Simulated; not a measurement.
# TiS2 (P-3m1): modes against biaxial strain in the (0001) plane, that of a and b, part 3 of 3

Aim: how do the optical modes of TiS2 (P-3m1) shift and split under this strain?

DFT PBE+D3(BJ), scalar-relativistic, plane waves, PAW; PAW set soft_1.

So far, highest optical mode at the zone centre (no LO-TO term) (cm⁻¹): step 4 (zone-centre response at rest) 380; step 6 (strain 4 %) 341.

The database entry behind the starting cell is an old determination (1949), so it need not match the best structure at ambient conditions.

**8. Zone-centre modes of the member: biaxial strain of -4 % in the (0001) plane, that of a and b**

The zone-centre modes follow for biaxial strain of -4 % in the (0001) plane, that of a and b.

Input file input.yaml:

```yaml
crystal:
  lattice:
    - [3.226135803, 0.0, 0.0]
    - [-1.6130679015, 2.7939155615, 0.0]
    - [0.0, 0.0, 5.6205591575]
  atoms:
    - { symbol: S, position: [0.3333333333, 0.6666666667, 0.2640673756] }
    - { symbol: S, position: [0.6666666667, 0.3333333333, 0.7359326244] }
    - { symbol: Ti, position: [0.0, 0.0, 0.0] }
kpoints:
  mp_grid: { grid: [15, 15, 8] }
hamiltonian:
  xc: pbe
  dispersion: d3bj
  pseudopotentials: { kind: paw, paw: { folder: soft_1 } }
scf:
  occupations: { method: methfessel_paxton, width: 0.2 }
output:
  eigenvalues: true
phonons:
  method: dfpt
```

The run is started by

```sh
> dft run input.yaml --threads 4 --pin off --max-ram 10240MiB --backend cpu --events-out ev --progress --plain --runs-dir out
```

Numbers of over 12 decimals in the logs are rounded to 6 here.

What it wrote:

```text
[...]
Crystal: 3 atoms, lattice volume = 50.661 Å³
Basis set: ecut = 420 eV, 991 PW (Γ), exchange–correlation on 48×48×80 points (8 copies of the dense FFT grid, shifted against one another)
Bands: 16, of which v1, the nominal top of the filled ones, is band 12 counted from 1 (11 counted from 0)
Symmetry: 12 space group operations
k-points: 488 of 1800 (irreducible under 2 space group operations, time reversal used)
[...]
k-point 2: bands = [... 8 lower, 7.1131, 7.9897, 9.9305, 9.9305, 10.2757, 10.2757, 10.8988, 13.4256]
  k-point 487: bands = [... 8 lower, 5.9585, 6.4481, 6.7353, 7.6021, 10.7502, 11.3122, 11.9331, 12.6798]
[...]
ASR residual: 1.252e-5 → 0.000e0 eV/Å²; symmetrization residual: 7.018e-6 eV/Å²
[...]
ASR residual per site (eV/Å²): 1.25e-5 1.25e-5 1.21e-5
  Γ frequencies (cm⁻¹): 0.00 0.00 0.00 190.71 190.71 244.40 244.40 357.15 408.81
[...]
[key lines of the parts left out:]
SCF converged after 12 iterations
Free energy (F): -4308.744573 eV
Fermi energy:    9.490980 eV
```

It took 96 s on 4 threads of Intel Xeon at 2.50GHz (Skylake/Cascade Lake), shared host; peak memory 1.4 GiB; 5.3 min of CPU time.

Numbers from this step:

```yaml
sum_rule_residual_before_enforcement: 1.25e-5 eV/Å²
highest_optical_mode_at_the_zone_centre_no_lo_to_term: 408.8 cm⁻¹
lowest_optical_zone_centre_mode: 190.7 cm⁻¹
```

Patterns of degenerate modes are one choice out of their space. Modes at Γ, with each element's share of the kinetic energy:

| mode | frequency (cm⁻¹) | symmetry | S % | Ti % |
| --- | --- | --- | --- | --- |
| 1 | 0.0 | acoustic | 57 | 43 |
| 2 | 0.0 | acoustic | 57 | 43 |
| 3 | 0.0 | acoustic | 57 | 43 |
| 4 | 190.7 | Eu | 43 | 57 |
| 5 | 190.7 | Eu | 43 | 57 |
| 6 | 244.4 | Eg | 100 | 0 |
| 7 | 244.4 | Eg | 100 | 0 |
| 8 | 357.1 | A1g | 100 | 0 |
| 9 | 408.8 | A2u | 43 | 57 |

Displacements in mode 5 (190.7 cm⁻¹), the largest set to 1:
```
S1   0.00 -0.75  0.00
S2   0.00 -0.75  0.00
Ti3  0.00  1.00  0.00
```

Displacements in mode 7 (244.4 cm⁻¹), the largest set to 1:
```
S1   0.00  1.00  0.00
S2   0.00 -1.00  0.00
Ti3  0.00  0.00  0.00
```

The lowest optical mode is real, 191 cm⁻¹, and the highest lies at 408.8 cm⁻¹.

For the highest optical mode at the zone centre (no LO-TO term), step 4 gave 380 cm⁻¹; this run, with strain -4 %, gives 409 cm⁻¹ (+7 %).

**9. The series together**

The members are set side by side, also those not shown above.

Stress is positive in compression; energies are extrapolated to zero smearing, and E0 is that at rest; the edges not held and the atoms are relaxed in each cell; all runs use 15×15×8 k points and Methfessel-Paxton smearing of 0.2 eV. State of the crystal along the series:

| strain (%) | in-plane stress (GPa) | free strain along c (%) | E - E0 (meV/atom) |
| --- | --- | --- | --- |
| -4 | 7.618 | 1.764 | 32.76 |
| -3 | 5.573 | 1.25 | 18.23 |
| -2 | 3.621 | 0.7896 | 8.021 |
| -1 | 1.759 | 0.3956 | 1.995 |
| 0 | 0.001466 | 0 | 0 |
| 1 | -1.662 | -0.3819 | 1.858 |
| 2 | -3.23 | -0.7531 | 7.384 |
| 3 | -4.712 | -1.115 | 16.41 |
| 4 | -6.097 | -1.512 | 28.76 |

Optical modes are counted from below at rest and tracked from member to member by their patterns, and modes that stay within 0.3 cm⁻¹ of each other stand once; labels, where given, are those at rest; the edges not held and the atoms are relaxed in each cell; all runs use 15×15×8 k points and Methfessel-Paxton smearing of 0.2 eV. Optical modes along the series:

| strain (%) | optical mode 1 Eu (cm⁻¹) | optical mode 2 Eg (cm⁻¹) | optical mode 3 A1g (cm⁻¹) | optical mode 4 A2u (cm⁻¹) |
| --- | --- | --- | --- | --- |
| -4 | 190.7 | 244.4 | 357.1 | 408.8 |
| -3 | 186.6 | 244.5 | 353 | 403.5 |
| -2 | 184.4 | 244.4 | 349.1 | 396.8 |
| -1 | 178.9 | 243.9 | 345.6 | 389 |
| 0 | 168 | 243.1 | 341.9 | 380.4 |
| 1 | 153.6 | 241.9 | 337.6 | 371.2 |
| 2 | 139.9 | 240.8 | 333 | 361.5 |
| 3 | 129.8 | 239.6 | 328.3 | 351.3 |
| 4 | 122.2 | 238.1 | 323.1 | 341.1 |

Value and slope at zero strain of a cubic (a lower polynomial where under five rows exist) through the rows within 2 % of rest. Slopes at rest:

| mode | frequency (cm⁻¹) | shift per percent of strain (cm⁻¹) | shift per GPa of compressive stress (cm⁻¹) |
| --- | --- | --- | --- |
| optical mode 1 Eu | 167.8 | -13.16 | 7.7 |
| optical mode 2 Eg | 243 | -0.99 | 0.58 |
| optical mode 3 A1g | 341.8 | -3.97 | 2.32 |
| optical mode 4 A2u | 380.4 | -8.91 | 5.21 |

**10. What came out**

```
members                                                          : 9
highest optical mode at the zone centre (no LO-TO term), at rest : 380.4 cm⁻¹
biaxial modulus in the (0001) plane, that of a and b             : 171 GPa
optical mode 1 Eu, shift per percent                             : -13.16 cm⁻¹
optical mode 2 Eg, shift per percent                             : -0.99 cm⁻¹
optical mode 3 A1g, shift per percent                            : -3.97 cm⁻¹
optical mode 4 A2u, shift per percent                            : -8.91 cm⁻¹
```

The stress changes by 1.71 GPa for each percent, a biaxial modulus of 171 GPa in the (0001) plane, that of a and b. For each percent the free edge responds with -0.39 %. Within 2 % of rest optical mode 1 Eu and optical mode 2 Eg bend away from a straight line, so a single slope holds only near rest. These are harmonic frequencies at zero temperature: anharmonic shifts, linewidths and thermal expansion are left out. With no gap, or one that is small against the smearing, the frequencies hang on the k mesh and the smearing, most of all near Kohn anomalies. A semilocal functional can close a gap that the real compound would have, so the metallic treatment may be an artefact of the level. In the phonons the program holds the C6 weights of the dispersion term fixed, leaving out their change with coordination. Only the zone centre was solved, so an instability at another wavevector cannot show here.

[Logs are printed without paths, hosts, clocks, repeated set-up lines and the standing remarks that a program may print on its own settings, such as how far it seeks lower states.]

[Hosts, paths, dates, database ids (printed as entryN), source tags and the programs' standing remarks are cut or masked in the printed files.]
